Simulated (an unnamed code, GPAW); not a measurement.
# Polarisability and absorbance of two-dimensional AuI (model structure), part 3 of 3

Wanted: the polarisability per area and the absorbance of a AuI (model structure) sheet. The structure is a model built here, which may or may not match a known phase. The cell is first relaxed with the unnamed code.

GPAW 26.7.0; DFT, PBE, plane-wave PAW (GPAW data sets), scalar-relativistic, RPA, optical limit.

So far. Step 3 (Ground state): There is a gap, 1.02 eV on this mesh (points off the mesh can give less), so no carriers' term is needed.

## 5. Dielectric function, RPA (continued)

The absorbance of the free sheet, E ∥ x has structure finer than the step of the table below, so its rows give means over 0.5 eV, whole bins alone (the curve runs from 0 to 17.3 eV). Peaks (eV: height): 5.12: 12.1, 5.92: 15.7, 6.87: 14.5.

Values under the direct gap are tails of Lorentzian lines. The absorbance of the free sheet, E ∥ x by photon energy; means over each step:

```
photon energy (eV)  absorbance of the free sheet, E ∥ x (%)
               0.5                                   0.0311
               1.0                                    0.616
               1.5                                     1.49
               2.0                                     1.97
               2.5                                     1.26
               3.0                                     2.58
               3.5                                     4.48
               4.0                                     6.17
               4.5                                     9.20
               5.0                                     11.1
               5.5                                     10.0
               6.0                                     14.2
               6.5                                     13.3
               7.0                                     13.3
               7.5                                     9.41
               8.0                                     7.51
               8.5                                     6.16
               9.0                                     6.07
               9.5                                     5.62
              10.0                                     5.66
              10.5                                     6.01
              11.0                                     5.96
              11.5                                     5.66
              12.0                                     5.36
              12.5                                     5.06
              13.0                                     5.52
              13.5                                     5.47
              14.0                                     5.37
              14.5                                     4.73
              15.0                                     4.83
              15.5                                     4.94
              16.0                                     4.81
              16.5                                     4.54
              17.0                                     4.68
```

The Im polarisability per area has structure finer than the step of the table below, so its rows give means over 0.5 eV, whole bins alone (the curve runs from 0 to 17.3 eV). Peaks (eV: height): E ∥ x 1.91: 1.85, 4.52: 3.96, 5.12: 4.26, 5.92: 5.00; E ∥ z 13.08: 0.574, 14.87: 0.625.

Values under the direct gap are tails of Lorentzian lines. Table of Im polarisability per area by photon energy; means over each step:

```
photon energy (eV)  E ∥ x (Å)  E ∥ z (Å)
               0.5     0.0857     6.1e-4
               1.0      0.901    0.00135
               1.5       1.59    0.00253
               2.0       1.60    0.00709
               2.5      0.801     0.0258
               3.0       1.38     0.0668
               3.5       2.10     0.0950
               4.0       2.59      0.117
               4.5       3.55      0.106
               5.0       3.93      0.115
               5.5       3.20      0.147
               6.0       4.37      0.104
               6.5       3.73     0.0982
               7.0       3.49      0.101
               7.5       2.19      0.144
               8.0       1.60      0.176
               8.5       1.22      0.195
               9.0       1.13      0.238
               9.5      0.986      0.276
              10.0      0.943      0.256
              10.5      0.958      0.305
              11.0      0.906      0.342
              11.5      0.821      0.349
              12.0      0.743      0.439
              12.5      0.670      0.524
              13.0      0.707      0.534
              13.5      0.673      0.485
              14.0      0.638      0.509
              14.5      0.539      0.526
              15.0      0.532      0.586
              15.5      0.527      0.534
              16.0      0.496      0.504
              16.5      0.454      0.555
              17.0      0.454      0.572
```

Table of Re polarisability per area by photon energy:

```
photon energy (eV)  E ∥ x (Å)  E ∥ z (Å)
               0.0       3.44      0.493
               0.5       3.60      0.495
               1.0       4.36      0.500
               1.5       3.18      0.509
               2.0       2.43      0.526
               2.5       2.79      0.549
               3.0       3.43      0.560
               3.5       3.44      0.547
               4.0       3.09      0.523
               4.5       2.80      0.524
               5.0       1.89      0.508
               5.5       1.28      0.496
               6.0      0.175      0.496
               6.5     -0.223      0.509
               7.0      -1.38      0.557
               7.5      -1.44      0.591
               8.0      -1.27      0.571
               8.5      -1.05      0.591
               9.0     -0.796      0.591
               9.5     -0.672      0.565
              10.0     -0.607      0.580
              10.5     -0.541      0.589
              11.0     -0.576      0.585
              11.5     -0.592      0.588
              12.0     -0.557      0.649
              12.5     -0.468      0.545
              13.0     -0.453      0.514
              13.5     -0.481      0.425
              14.0     -0.489      0.429
              14.5     -0.491      0.473
              15.0     -0.417      0.339
              15.5     -0.446      0.304
              16.0     -0.434      0.380
              16.5     -0.409      0.375
              17.0     -0.396      0.357
```

## 6. Summary of results

```
static polarisability along x : 3.44 Å
strongest absorbance peak     : 5.94 eV
peak absorbance               : 15.8 %
```

**Reading.** At this level (PBE, RPA) the AuI sheet has a static in-plane polarisability of 3.44 Å and absorbs 1.5 % of green light at normal incidence. In the base run the highest peak of the absorbance is 15.8 % of normally incident light, at 5.94 eV (E ∥ x, up to 17 eV). On the mesh the gap is 1.02 eV and the least direct gap 1.02 eV. Excitons and phonon-assisted transitions are missing; PBE gaps are as a rule too small, which pulls the onset down and the polarisability up. Spin-orbit coupling is left out although heavy atoms are present. The sum runs over mesh points, so small or evenly spaced maxima can still be ripples of the mesh. The curves end at 17 eV, about where the summed bands run out. GPAW gives the polarisability directly, with the Coulomb interaction cut off across the sheet. In this version of GPAW the matrix elements of the optical limit are incomplete, which can lower ε − 1 by up to a tenth where first-row anions or d states rule, and shift it by more in d metals. Besides steps told in other documents, this task had 1 step that the program refused or didn't finish and 1 step that ran out of time; those not told in a step above aren't shown.

Measured cost of this study's runs, whether or not they are used above (PBE, AuI, 4 atoms), all on 1 thread of Arm Neoverse V2, shared host:

| program | run | k-mesh | cutoff | local-field cutoff | wall time |
| --- | --- | --- | --- | --- | --- |
| unnamed code | cell relaxation | 5×5×1 | 420 eV | – | 48 s |

Each time is that of one step. Some steps read the files of earlier runs, which need not all be listed here.

[Machine, clock and banner lines and Python warnings are left out of the logs.]

[Logs are printed without paths, hosts, clocks, repeated set-up lines and the standing remarks that a program may print on its own settings, such as how far it seeks lower states.]

[Hosts, paths, dates, database ids (printed as entryN), source tags and the programs' standing remarks are cut or masked in the printed files.]
